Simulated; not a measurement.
# VBiO4 (I4_1/a): G0W0 under other settings

A base run on VBiO4 (I4_1/a), then changed inputs.

Calculated with an electronic-structure code; G0W0 on PBE, plane waves, PAW; PAW set soft_1.

## (1) The starting structure

The structure is tetragonal, space group I4_1/a (No. 88). The conventional cell has a = 5.122 Å, b = 5.122 Å, c = 11.592 Å, α = 90.00°, β = 90.00°, γ = 90.00°. V has 4 O at 1.73 Å nearest. Nearest to Bi lie 8 O at 2.42 to 2.47 Å. Nearest to O lie 1 V at 1.73 Å and 2 Bi at 2.42 to 2.47 Å. Farther neighbours and most contacts between anions are not listed.

The cell and positions are those that the Materials Project relaxed with its own functionals (PBE, PBE+U or r2SCAN), kept fixed. Spin-orbit coupling is left out unless a step names it.

## (2) The base run: 4×4×4 mesh, 137 empty bands, screening to 54 eV, PAW set soft_1 files

G0W0 replaces the xc potential by the self-energy, built once from these orbitals. Only a window of levels is corrected, while the sums run over the empty bands that the input names. This step takes PAW set soft_1 files.

input.yaml

```yaml
crystal:
  lattice:
    - [-2.56105292, 2.56105292, 5.7960647]
    - [2.56105292, -2.56105292, 5.7960647]
    - [2.56105292, 2.56105292, -5.7960647]
  atoms:
    - { symbol: V, position: [0.5, 0.5, 0.0] }
    - { symbol: V, position: [0.25, 0.75, 0.5] }
    - { symbol: Bi, position: [0.0, 0.0, 0.0] }
    - { symbol: Bi, position: [0.75, 0.25, 0.5] }
    - { symbol: O, position: [0.17085109, 0.56190276, 0.89100626] }
    - { symbol: O, position: [0.31190276, 0.9208965, 0.89105167] }
    - { symbol: O, position: [0.02984483, 0.42085109, 0.10894833] }
    - { symbol: O, position: [0.6708965, 0.27984483, 0.10899374] }
    - { symbol: O, position: [0.0791035, 0.97015517, 0.39100626] }
    - { symbol: O, position: [0.72015517, 0.82914891, 0.39105167] }
    - { symbol: O, position: [0.57914891, 0.68809724, 0.60899374] }
    - { symbol: O, position: [0.43809724, 0.3291035, 0.60894833] }
kpoints:
  mp_grid: { grid: [4, 4, 4] }
hamiltonian:
  xc: pbe
  pseudopotentials: { kind: paw, paw: { folder: soft_1 } }
scf:
  occupations: { method: fixed }
gw:
  n_empty_bands: 137
  ecut_chi: 54
  qp_bands: [v4, c4]
  qp_kpoints: band_edges
  screening: { model: contour_deformation }
```

Run with:

```bash
$ dft run input.yaml --threads 2 --pin off --max-ram 92160MiB --backend cuda --events-out ev --progress --plain --runs-dir out --devices 1 --max-vram 13GiB
```

Numbers of over 12 decimals in the logs are rounded to 6 here.

The program printed:

```text
GPUs: using 1 of 1 available (devices: 1).
Engine: dft, x86_64-unknown-linux-gnu
Pseudopotentials: kind: paw
Pseudopotential: V, paw, valence charge 13, recommended cutoff 420 eV (normal), soft_1/V.paw
Pseudopotential: Bi, paw, valence charge 15, recommended cutoff 420 eV (normal), soft_1/Bi.paw
Pseudopotential: O, paw, valence charge 6, recommended cutoff 420 eV (normal), soft_1/O.paw
Functional definition: PBE
  parameter kappa = 0.804
  parameter beta = 0.066725
  exchange = pbe_x(kappa = kappa, mu = beta*pi^2/3)
  correlation = pbe_c(beta = beta)
device memory: the entry about to start is reckoned to put 3.0 GiB on a device that reports 52.1 GiB free (of which the cap on the GPU budget leaves the run 13.0 GiB)
GPU FFT provider: cuFFT
GPU libraries: cuBLAS 13.8.2, cuFFT 12.4.0, cuSOLVER 12.3.4
Crystal: 12 atoms, lattice volume = 152.065 Å³
Basis set: ecut = 420 eV, 2995 PW (Γ)
Bands: 64, of which v1, the nominal top of the filled ones, is band 52 counted from 1 (51 counted from 0)
Symmetry: 8 space group operations
Space group: I41/a (ITA 88), of the structure as read, at distance tolerance 5.3e-5 Å
k-points: 14 of 64
Non-local potential: V, projectors of the file, l = 0: 3, l = 1: 2, l = 2: 3, l = 3: 1
Non-local potential: Bi, projectors of the file, l = 0: 2, l = 1: 2, l = 2: 2, l = 3: 1
Non-local potential: O, projectors of the file, l = 0: 2, l = 1: 2, l = 2: 1
PAW form: soft (Blöchl's): semilocal exchange-correlation on the pseudo side does not see the compensation charge
PAW one-centre angular grid: V, 590 points (default); XC on 64 Gauss nodes
PAW one-centre angular grid: Bi, 590 points (default); XC on 64 Gauss nodes
PAW one-centre angular grid: O, 110 points (default); XC on 64 Gauss nodes
Initial density: superposition of atomic densities (chi_scale 0.1, normalization cell, long waves kept (reshape's long-wave potential 0.01 eV rms))
Initial wavefunctions: pseudopotential atomic-orbital guess
GPU buffer pool allocated for 110592 grid points (all kernels)
GPU transforms: local potential and band sums: pruned to the plane-wave sphere, on 45×45×45
Functional: x = pbe(κ = 0.804, μ = 0.219515), c = pbe(β = 0.066725)
SCF iter   1: F=—  HF=-35169.242722 eV  |F-HF|=—  |Δ(HF+E_count)|=         —  Δρ=7.90e-2  dr2=1.66e1  ethr=3.10e-3  ⟨swp⟩=4.0  Hψ=2631  notcnv=0  defer=110
preconditioner: auto → Resta (q_TF=auto, 2.561 Å⁻¹)  ε∞=5.5  [insulator: Δε(μ)=1.398 eV  Ē_g=13.342 eV  n_scr=36 (ndim 8)  ℏωp=28.2 eV  f_vac=0.000  ε∞_Penn≈5.5]
SCF iter   2: F=—  HF=-35167.738403 eV  |F-HF|=—  |Δ(HF+E_count)|=    1.50e0  Δρ=7.33e-2  dr2=8.02e0  ethr=3.10e-3  ⟨swp⟩=3.0  Hψ=2186  notcnv=0  defer=122
[...]
k-point 13: bands = [... 48 lower, 7.8879, 7.8879, 8.1049, 8.1049, 11.7739, 11.7739, 11.8534, 11.8534, ... 8 higher]
--- G₀W₀: contour deformation, 6 samples at zero and on the imaginary axis and 1 off it, 64 q-points, 137 empty bands' worth ---
  eigenvalues of the whole cell's RPA ε∞ on this k-mesh (on a slab, of 1 + 4πα/V) = 6.1669, 7.3846, 7.3846; static W/v taken at q = 0 is 0.141936
  bands read: the sum over 189 bands ends inside a degenerate multiplet in 3 slots, whose members it reads at an even weight; the widest, k=2: bands 189 to 190 (counted from 1) at 1/2 each
  gw.qp_kpoints: band_edges: 14 of 14 stored k-points solved, in 1 pass; an edge of the gap read off the rows below is read off those points alone
  `?` marks the rows in doubt; gw_qp.tsv's column doubts and the gw_qp event give each row's grounds
    ik  band        ε_KS         Σx   Σc(E_QP)       V_xc       Z   E_QP_lin       E_QP  E_QP is
     0    49      7.8973   -23.7982     3.6083   -20.3640  0.7303     8.0708     8.0714  root
     0    50      8.1675   -25.6311     5.0651   -20.5799  0.7169     8.1814     8.1814  root
     0    51      8.1675   -25.6311     5.0651   -20.5799  0.7169     8.1814     8.1814  root
     0    52      8.3826   -25.8368     4.6053   -21.3616  0.7288     8.5123     8.5126  root
     0    53     11.2350   -15.9519    -5.4209   -23.0568  0.7274    12.9963    12.9189  root
     0    54     11.6956   -16.6054    -5.4305   -23.7569  0.7220    13.5070    13.4165  root
     0    55     11.9455   -17.2094    -5.9528   -24.8968  0.6932    13.8176    13.6801  root ?
     0    56     12.2137   -17.4396    -5.8089   -24.9346  0.6922    14.0269    13.8997  root ?
     1    49      7.7335   -25.2343     5.0781   -20.1320  0.7111     7.7094     7.7094  root
     1    50      7.8526   -25.5543     5.1577   -20.3896  0.7124     7.8457     7.8457  root
[...]
1    56     11.9156   -16.9741    -5.6644   -24.3645  0.7059    13.7562    13.6416  root ?
[...]
2    53     11.6199   -16.7281    -5.6578   -24.0805  0.7063    13.4237    13.3144  root ?
     2    54     11.6199   -16.7281    -5.6578   -24.0805  0.7063    13.4237    13.3144  root ?
[...]
3    55     11.7479   -16.7709    -5.6469   -24.1117  0.7055    13.5514    13.4418  root ?
     3    56     11.8887   -16.8824    -5.4820   -24.0477  0.7105    13.6748    13.5720  root ?
[...]
4    56     11.8595   -16.8502    -5.7208   -24.2983  0.7056    13.6989    13.5867  root ?
[...]
13    49      7.8879   -25.1066     4.3607   -20.8845  0.7234     8.0261     8.0265  root
    13    50      7.8879   -25.1066     4.3607   -20.8845  0.7234     8.0261     8.0265  root
    13    51      8.1049   -25.6322     5.0293   -20.6261  0.7152     8.1281     8.1281  root
    13    52      8.1049   -25.6322     5.0293   -20.6261  0.7152     8.1281     8.1281  root
    13    53     11.7739   -17.0069    -5.8059   -24.5359  0.7022    13.6197    13.4970  root ?
    13    54     11.7739   -17.0069    -5.8059   -24.5359  0.7022    13.6197    13.4970  root ?
    13    55     11.8534   -16.8140    -5.7138   -24.2603  0.7090    13.6937    13.5859  root ?
    13    56     11.8534   -16.8140    -5.7138   -24.2603  0.7090    13.6937    13.5859  root ?
[key lines of the parts left out:]
SCF converged after 10 iterations
Free energy (F): -35166.499152 eV
Fermi energy:    8.798492 eV
```

Wall time 24 s (1 × NVIDIA H100 80GB HBM3 (shared by 6 runs) with 2 threads of AMD EPYC 7R13 (Zen 3), shared host); peak memory 1.3 GiB.

This step gave:

| Item | Value |
| --- | --- |
| bands summed | 189 |
| RPA ε∞ on this mesh (eigenvalues) | 6.167, 7.385, 7.385 |
| plane waves in the screening matrix | 131 |
| q-points in the mesh | 64 |
| G0W0 gap on the mesh | 3.622 eV |
| k of the valence top | 0.25, -0.25, 0.25 |
| k of the conduction bottom | 0, -0.5, 0 |
| starting gap on the mesh | 2.217 eV |
| Z at the valence top | 0.7450 |
| Z at the conduction bottom | 0.7255 |
| least direct G0W0 gap on the computed points | 3.623 eV |

The gap on the mesh goes from 2.22 eV to 3.62 eV, a correction of +1.41 eV. Between the two edge states, bare exchange in place of the xc potential would open the gap by 10.42 eV, and correlation takes back 9.03 eV.

## (3) Variant: static remainder

This step: G0W0 on PBE, plane waves, norm-conserving pseudopotentials.

Changes to input.yaml since step 2:

```diff
@@ -22,3 +22,3 @@
   xc: pbe
-  pseudopotentials: { kind: paw, paw: { folder: soft_1 } }
+  pseudopotentials: { kind: nc }
 scf:
@@ -26,4 +26,4 @@
 gw:
-  n_empty_bands: 137
-  ecut_chi: 54
+  n_empty_bands: 160
+  ecut_chi: 100
   qp_bands: [v4, c4]
@@ -31 +31,2 @@
   screening: { model: contour_deformation }
+  static_remainder: true
```

The program printed:

```text
Warning: gw takes pair_densities: pseudo, which can misplace gaps by tens of per cent, since gw.static_remainder lacks the terms of the atoms
GPUs: using 1 of 1 available (devices: 1).
[...]
GPU FFT provider: cuFFT
GPU libraries: cuBLAS 13.8.2, cuFFT 12.4.0, cuSOLVER 12.3.4
Crystal: 12 atoms, lattice volume = 152.065 Å³
Basis set: ecut = 1240 eV, 15117 PW (Γ)
Bands: 64, of which v1, the nominal top of the filled ones, is band 52 counted from 1 (51 counted from 0)
[... 1 set-up line as in the run before ...]
[...]
k-points: 14 of 64
[...]
GPU buffer pool allocated for 512000 grid points (all kernels)
[...]
SCF iter   1: F=—  HF=-12351.828257 eV  |F-HF|=—  |Δ(HF+E_count)|=         —  Δρ=8.24e-2  dr2=1.57e1  ethr=3.10e-3  ⟨swp⟩=5.2  Hψ=3086  notcnv=0  defer=134
[...]
SCF iter   9: F=-12348.587349 eV  HF=-12348.587349 eV  |F-HF|=5.21e-8  |Δ(HF+E_count)|=   4.64e-6  Δρ=7.02e-6  dr2=7.68e-8  ethr=9.62e-11  ⟨swp⟩=9.6  Hψ=4419  notcnv=0
SCF 1 converged in 9 iterations: F = -12348.587349 eV  dr2 = 7.68e-8
[...]
NSCF: frozen V_eff on 14 k-points
[...]
G₀W₀ screening: q 1/14
[... further progress lines ...]
[...]
SCF converged after 9 iterations
Free energy (F): -12348.587349 eV
[...]
Internal energy: -12348.587349 eV  (E = F + TS)
E sigma→0 (E₀):  -12348.587349 eV
Fermi energy:    8.875540 eV
[...]
--- Band table (eV; the first three rows and the last of 14) ---
  k-point 0: bands = [... 48 lower, 7.9740, 8.2484, 8.2484, 8.4626, 11.3222, 11.7867, 12.0344, 12.3034, ... 8 higher]
  k-point 1: bands = [... 48 lower, 7.8147, 7.9334, 8.3281, 8.8232, 11.4888, 11.5688, 11.6806, 12.0062, ... 8 higher]
  k-point 2: bands = [... 48 lower, 8.0041, 8.0041, 8.6386, 8.6386, 11.7062, 11.7062, 11.9537, 11.9537, ... 8 higher]
  k-point 13: bands = [... 48 lower, 7.9685, 7.9685, 8.1852, 8.1852, 11.8626, 11.8626, 11.9464, 11.9464, ... 8 higher]
[...]
static-remainder magnitude (band-truncation diagnostic): 1.6109 eV
[...]
0    49      7.9740   -22.6485     3.1532   -19.1085  0.7245     7.5840     7.5872  root
     0    50      8.2484   -24.8300     4.6423   -19.8140  0.7104     7.8717     7.8748  root
     0    51      8.2484   -24.8300     4.6423   -19.8140  0.7104     7.8717     7.8748  root
     0    52      8.4626   -24.8493     4.1145   -20.3875  0.7222     8.1129     8.1152  root
     0    53     11.3222   -14.3746    -5.8158   -21.0351  0.7246    12.1816    12.1669  root
     0    54     11.7867   -14.9415    -5.8753   -21.7017  0.7185    12.6892    12.6716  root
     0    55     12.0344   -15.5870    -6.4754   -23.0247  0.6872    13.0276    12.9968  root
     0    56     12.3034   -15.6891    -6.3501   -22.8973  0.6856    13.1903    13.1617  root
[...]
13    53     11.8626   -15.3354    -6.3001   -22.5609  0.6969    12.8131    12.7880  root
    13    54     11.8626   -15.3354    -6.3001   -22.5609  0.6969    12.8131    12.7880  root
    13    55     11.9464   -15.1540    -6.2079   -22.3009  0.7052    12.9083    12.8853  root
    13    56     11.9464   -15.1540    -6.2079   -22.3009  0.7052    12.9083    12.8853  root
```

Elapsed: 82 s, on 1 × NVIDIA H100 80GB HBM3 (shared by 6 runs) with 2 threads; peak memory 2.2 GiB; 2.3 min of CPU time.

Against the base:

| setting | base | variant |
| --- | --- | --- |
| files | PAW set soft_1 | norm-conserving |
| empty bands | 137 | 160 |
| screening cutoff (eV) | 54 | 100 |
| static remainder | - | true |

| quantity | variant | base |
| --- | --- | --- |
| starting gap on the mesh | 2.223 | 2.217 |
| G0W0 gap on the mesh | 3.424 | 3.622 |
| least direct G0W0 gap on the computed points | 3.431 | 3.623 |
| Z at the valence top | 0.738 | 0.745 |
| Z at the conduction bottom | 0.721 | 0.725 |

## (4) Summary of results

* base: 3.62 eV, 24 s
* static remainder: 3.42 eV, 82 s

What this shows: Static remainder: the gap moves by −0.20 eV and the time by a factor of 3.4 (the plane-wave cutoff goes from 420 to 1240 eV); such settings are too crude to quote. The variant differs from the base in files, empty bands, screening cutoff and static remainder together, so the change can't be laid to one of them. This option needs pseudo pair densities, which the log warns can misplace gaps. All runs here use a coarse mesh and modest cutoffs; they test settings and are not final values. Where an edge is built on 6p states of lead, bismuth or thallium, scalar-relativistic gaps usually stand too wide, by a few tenths to over one eV. The runs have no spin polarisation. For a closed low-spin shell that is the natural state; where a d or f shell is open it is a constraint, and the gap is then not the crystal's own. With d states at the gap, one-shot GW leans hard on its start. The many-body steps are scalar-relativistic: spin-orbit coupling is not in them.

[Paths, hosts, dates, memory and timing lines, banners, echoed tables and standing remarks are left out of the program output.]

[Logs are printed without paths, hosts, clocks, repeated set-up lines and the standing remarks that a program may print on its own settings, such as how far it seeks lower states.]

[Runs of the session that timed out or met a known fault of the program may be left out.]

[Cells called generated may have been cut or substituted from an entry of the Crystallography Open Database or the Materials Project.]

[Hosts, paths, dates, database ids (printed as entryN), source tags and the programs' standing remarks are cut or masked in the printed files.]
